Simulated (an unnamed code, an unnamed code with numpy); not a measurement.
# AlN under uniaxial strain along [110], part 3 of 3

How do the gap, the valleys and the masses of AlN change under stress along [110]? The cell was relaxed beforehand at this level; its volume lies 2.4 % under that of the starting entry.

unnamed code; DFT r2SCAN, scalar-relativistic, plane waves, PAW; PAW set soft_1.

So far, gap on the ground-state mesh (eV): step 2 (tighter thresholds) 5.52; step 10 (band edges, strain -1 %) 5.52; step 12 (band edges, strain +1 %) 5.27; step 14 (band edges, strain -1.5 %) 5.51; step 16 (band edges, strain +1.5 %) 5.13.

## 18. Band edges, strain -2 %

Input file input.yaml:

```yaml
crystal:
  lattice:
    - [-0.0175657571, 1.9954883722, 2.0361692811]
    - [1.9954883722, -0.0175657571, 2.0361692811]
    - [1.977922615, 1.977922615, 0.0]
  atoms:
    - { symbol: Al, position: [0.5, 0.5, 0.5] }
    - { symbol: "N", position: [0.0, 0.0, 0.0] }
kpoints:
  mp_grid: { grid: [8, 8, 8] }
hamiltonian:
  xc: r2scan
  pseudopotentials: { kind: paw, paw: { folder: soft_1 } }
scf:
  occupations: { method: gaussian, width: 0.01 }
  n_extra_bands: 8
output:
  eigenvalues: true
  eigenstates:
    kpoints:
      - [0.0, 0.5, 0.5]
      - [-2.2365e-05, 0.502540735, 0.502518369]
      - [0.002540735, 0.499977635, 0.502518369]
      - [0.002592531, 0.502592531, 0.5]
      - [0.001780756, 0.501780756, 0.503561512]
      - [-0.001812385, 0.501812385, 0.5]
      - [0.001817382, 0.503629767, 0.501780756]
      - [-0.001849011, 0.499963374, 0.501780756]
      [... 151 more points cut here ...]
basis:
  ecutwfc: 600.0
checkpoint:
  read: start.run
  write: ck
  compress: false
  write_wavefunctions: false
  write_every: 100000
```

The run is started by

```
$ dft run input.yaml --threads 4 --pin off --max-ram 9216MiB --backend cpu --events-out ev --progress --plain --runs-dir out
```

Numbers of over 12 decimals in the logs are rounded to 6 here.

The program printed:

```text
[...]
Crystal: 2 atoms, lattice volume = 16.215 Å³
Basis set: ecut = 600 eV, 533 PW (Γ), exchange–correlation on 96×96×96 points (64 copies of the dense FFT grid, shifted against one another)
Bands: 12, of which v1, the nominal top of the filled ones, is band 4 counted from 1 (3 counted from 0)
Symmetry: 8 space group operations
[...]
k-points: 95 of 512
[...]
Fermi energy:    14.147968 eV
[...]
--- Band table (eV; the first three rows and the last of 95) ---
  k-point 0: bands = [-7.2632, 11.1180, 11.3828, 11.3909, 18.0206, 24.0851, 24.0912, 24.6545, ... 4 higher]
  k-point 1: bands = [-6.9297, 9.8644, 10.9317, 11.1594, 18.8410, 23.3490, 24.5944, 24.7063, ... 4 higher]
  k-point 2: bands = [-5.9845, 6.9108, 10.5258, 10.6656, 19.0445, 23.7240, 24.3884, 24.6860, ... 4 higher]
  k-point 94: bands = [-3.0861, 3.5753, 8.2683, 8.6563, 16.9076, 17.5989, 26.7537, 30.3925, ... 4 higher]
[key lines of the parts left out:]
SCF converged after 2 iterations
Free energy (F): -928.144545 eV
```

The job ended after 1 s (4 threads of Arm Neoverse V2, shared host; peak memory 0.27 GiB; 3.5 s of CPU time).

Principal masses from central differences at 0.008 and 0.03 1/Å; none where several bands meet, where no mass tensor could be fitted or where the gap at the point is too small for a parabola; none for the valence maximum, since another band lies close below it and the curvature changes within a few kT or between the two step lengths. Band extrema:

| band | point | k1 | k2 | k3 | valleys in the zone | degeneracy | E - E_VBM (eV) | direct gap there (eV) | m1 (m_e) | m2 (m_e) | m3 (m_e) | DOS mass of one valley (m_e) | conductivity mass (m_e) | non-parabolicity (1/eV) |
| --- | --- | --- | --- | --- | --- | --- | --- | --- | --- | --- | --- | --- | --- | --- |
| conduction | X | 0 | 0.5 | 0.5 | 2 | 1 | 5.514 | 8.463 | 0.341 | 0.347 | 0.564 | 0.406 | 0.395 | - |
| conduction | X | 0.5 | 0.5 | 0 | 1 | 1 | 5.517 | 8.251 | 0.182 | 0.663 | 1.01 | 0.497 | 0.375 | - |
| valence | Γ | 0 | 0 | 0 | 1 | 1 | 0 | 6.63 | - | - | - | - | - | - |

The gap is 5.514 eV, -10 meV against the first member of the series.

## 19. Cell, strain +2 %

The cell differs from the one that the last finished run ended in (a 2.851 → 2.859 Å, b 2.851 → 2.859 Å, c 2.797 → 2.911 Å, α 60.6 → 59.4°, β 60.6 → 59.4°, γ 59.9 → 60.1°).

input.yaml, the sections that differ from step 18:

```yaml
crystal:
  lattice:
    - [0.0170755656, 2.0415785848, 2.0007154045]
    - [2.0415785848, 0.0170755656, 2.0007154045]
    - [2.0586541504, 2.0586541504, 0.0]
  atoms:
    - { symbol: Al, position: [0.5, 0.5, 0.5] }
    - { symbol: "N", position: [0.0, 0.0, 0.0] }
scf:
  occupations: { method: gaussian, width: 0.02 }
output:
  forces: true
  stress: true
  eigenvalues: true
# kpoints, hamiltonian, basis: as in step 18
# checkpoint: removed
```

The program printed:

```text
[...]
Crystal: 2 atoms, lattice volume = 16.677 Å³
Basis set: ecut = 600 eV, 535 PW (Γ), exchange–correlation on 96×96×96 points (64 copies of the dense FFT grid, shifted against one another)
Bands: 8, of which v1, the nominal top of the filled ones, is band 4 counted from 1 (3 counted from 0)
Symmetry: 8 space group operations
[...]
k-points: 95 of 512
[...]
Free energy (F): -928.145861 eV
[...]
Internal energy: -928.145861 eV  (E = F + TS)
E sigma→0 (E₀):  -928.145861 eV
Fermi energy:    13.559807 eV
[...]
--- Stress (GPa, compression-positive) ---
       -5.375336      -5.376270      -0.000000
       -5.376270      -5.375336      -0.000000
       -0.000000      -0.000000       0.002138
  P = ⅓ Tr σ = -3.5828 GPa (-35.828 kbar)
--- Band table (eV; the first three rows and the last of 95) ---
[...]
[key lines of the parts left out:]
SCF converged after 7 iterations
```

Elapsed: 0.74 s, on 4 threads; peak memory 0.28 GiB; 2.5 s of CPU time.

With a free strain of +0.31 % and -0.87 %, built into this cell, the stress on the free axes is gone.

## 20. Band edges, strain +2 %

input.yaml, the sections that differ from step 19:

```yaml
scf:
  occupations: { method: gaussian, width: 0.01 }
  n_extra_bands: 8
output:
  eigenvalues: true
  eigenstates:
    kpoints:
      - [0.0, 0.5, 0.5]
      - [2.1741e-05, 0.502599419, 0.50262116]
      - [0.002599419, 0.500021741, 0.50262116]
      - [0.00254739, 0.50254739, 0.5]
      - [0.00185344, 0.50185344, 0.50370688]
      - [-0.001822693, 0.501822693, 0.5]
      - [0.00181665, 0.503639343, 0.50185344]
      - [-0.001785903, 0.50003679, 0.50185344]
      [... 151 more points cut here ...]
checkpoint:
  read: start.run
  write: ck
  compress: false
  write_wavefunctions: false
  write_every: 100000
# crystal, kpoints, hamiltonian, basis: as in step 19
```

The program printed:

```text
[...]
Crystal: 2 atoms, lattice volume = 16.677 Å³
Basis set: ecut = 600 eV, 535 PW (Γ), exchange–correlation on 96×96×96 points (64 copies of the dense FFT grid, shifted against one another)
Bands: 12, of which v1, the nominal top of the filled ones, is band 4 counted from 1 (3 counted from 0)
Symmetry: 8 space group operations
[...]
k-points: 95 of 512
[...]
Fermi energy:    13.559801 eV
[...]
--- Band table (eV; the first three rows and the last of 95) ---
  k-point 0: bands = [-7.4045, 10.7931, 10.8378, 11.0638, 17.2046, 23.4299, 23.9396, 23.9775, ... 4 higher]
  k-point 1: bands = [-7.0881, 9.2932, 10.6396, 10.8543, 18.1260, 22.6055, 24.2825, 24.3497, ... 4 higher]
  k-point 2: bands = [-6.1937, 6.3960, 10.2686, 10.3991, 18.5765, 22.8656, 24.0132, 24.3161, ... 4 higher]
  k-point 94: bands = [-3.1547, 3.4866, 7.7561, 8.1076, 16.0558, 16.8959, 26.3412, 29.2451, ... 4 higher]
[key lines of the parts left out:]
SCF converged after 2 iterations
Free energy (F): -928.145861 eV
```

Run time: 1 s. Hardware: 4 threads; peak memory 0.27 GiB; 3.5 s of CPU time.

Principal masses from central differences at 0.008 and 0.03 1/Å; none where several bands meet, where no mass tensor could be fitted or where the gap at the point is too small for a parabola. Band extrema:

| band | point | k1 | k2 | k3 | valleys in the zone | degeneracy | E - E_VBM (eV) | direct gap there (eV) | m1 (m_e) | m2 (m_e) | m3 (m_e) | DOS mass of one valley (m_e) | conductivity mass (m_e) | non-parabolicity (1/eV) |
| --- | --- | --- | --- | --- | --- | --- | --- | --- | --- | --- | --- | --- | --- | --- |
| conduction | X | 0 | 0.5 | 0.5 | 2 | 1 | 5.284 | 8.13 | 0.332 | 0.338 | 0.579 | 0.402 | 0.39 | - |
| conduction | X | 0.5 | 0.5 | 0 | 1 | 1 | 4.992 | 7.948 | 0.212 | 0.577 | 0.711 | 0.443 | 0.382 | - |
| valence | Γ | 0 | 0 | 0 | 1 | 1 | 0 | 6.141 | 0.252 | 0.909 | 4.39 | 1 | 0.567 | - |

The gap is 4.992 eV, -532 meV against the first member of the series.

## 21. The series

This step: DFT r2SCAN, scalar-relativistic, plane waves, PAW; PAW set soft_1 (unnamed code with numpy post-processing).

Strain along 110 imposed, the two axes across it free; first free axis [1-10], second 001. Series, by row:

| imposed strain | strain of the first free axis | strain of the second free axis | pressure (GPa) | volume (Å³/atom) | gap (eV) | VBM | CBM | electron conductivity mass (m_e) | hole conductivity mass (m_e) | next valence level below the top (eV) | next conduction valley above the bottom (eV) |
| --- | --- | --- | --- | --- | --- | --- | --- | --- | --- | --- | --- |
| -0.02 | -0.00259 | 0.00886 | 4.19 | 8.107 | 5.514 | Γ | X (0,0.5,0.5) | 0.395 | - | 0.0081 | - |
| -0.015 | -0.002 | 0.00663 | 3.08 | 8.136 | 5.515 | Γ | X (0,0.5,0.5) | 0.395 | - | 0.0099 | 0.0318 |
| -0.01 | -0.00137 | 0.00441 | 2.01 | 8.164 | 5.517 | Γ | X (0,0.5,0.5) | 0.394 | - | 0.0091 | 0.0451 |
| -0.005 | -7.00e-4 | 0.00218 | 0.99 | 8.192 | 5.52 | Γ | X (0,0.5,0.5) | 0.393 | - | 0.0055 | 0.0355 |
| 0 | 0 | 0 | -0.01 | 8.221 | 5.524 | Γ | X (0,-0.5,-0.5) | 0.403 | 1.03 | - | - |
| 0.005 | 7.00e-4 | -0.00218 | -0.96 | 8.25 | 5.404 | Γ | X (0.5,0.5,0) | 0.39 | 0.581 | 0.0604 | 0.0579 |
| 0.01 | 0.00147 | -0.00439 | -1.86 | 8.279 | 5.272 | Γ | X (0.5,0.5,0) | 0.387 | 0.574 | 0.1179 | 0.1302 |
| 0.015 | 0.00224 | -0.00655 | -2.74 | 8.309 | 5.133 | Γ | X (0.5,0.5,0) | 0.385 | 0.57 | - | 0.2097 |
| 0.02 | 0.00308 | -0.00871 | -3.58 | 8.338 | 4.992 | Γ | X (0.5,0.5,0) | 0.382 | 0.567 | - | 0.2924 |

## 22. Outcome

```yaml
strain_minus_2: gap 5.514 eV, electron conductivity mass 0.395 mₑ
strain_minus_1p5: gap 5.515 eV, electron conductivity mass 0.395 mₑ
strain_minus_1: gap 5.517 eV, electron conductivity mass 0.394 mₑ
strain_minus_0p5: gap 5.520 eV, electron conductivity mass 0.393 mₑ
strain_plus_0: gap 5.524 eV, electron conductivity mass 0.403 mₑ
strain_plus_0p5: gap 5.404 eV, electron conductivity mass 0.39 mₑ
strain_plus_1: gap 5.272 eV, electron conductivity mass 0.387 mₑ
strain_plus_1p5: gap 5.133 eV, electron conductivity mass 0.385 mₑ
strain_plus_2: gap 4.992 eV, electron conductivity mass 0.382 mₑ
```

In words: Under compression the gap changes by -5 meV for each per cent of compression (line through 5 points, worst residual 1 meV). Under tension the gap changes by -267 meV for each per cent of tension (line through 5 points, worst residual 8 meV). At small strain [1-10] responds with 0.14 times the imposed strain, and [001] with -0.44 times. The strain splits the valence top: the next level lies 9 meV below it at -1 % and 118 meV below it at +1 %. Without spin–orbit coupling, spacings that are not well above its splitting, and the hole masses, are not those of the real crystal. The structure type is kept, and no dislocations or phase changes relieve the strain. Valleys keep the names that they have in the unstrained crystal. The electron mass in the table averages three directions; which valleys are lowest decides the masses in and across the plane. Masses in the series are curvatures where the edge is a single band and thermal averages where it is degenerate or crowded, so they are not all alike in kind. Semilocal functionals usually give gaps that are too small, and light masses that are too light along with them. Principal masses come from a fit over all directions and scatter against single directions by up to about 15 % where the bands are not parabolic. The PAW files were made for PBE, whichever functional acts on the valence electrons.

[Launcher and loader lines and one remark on files are left out of these logs.]

[Logs are printed without paths, hosts, clocks, repeated set-up lines and the standing remarks that a program may print on its own settings, such as how far it seeks lower states.]

[Hosts, paths, dates, database ids (printed as entryN), source tags and the programs' standing remarks are cut or masked in the printed files.]
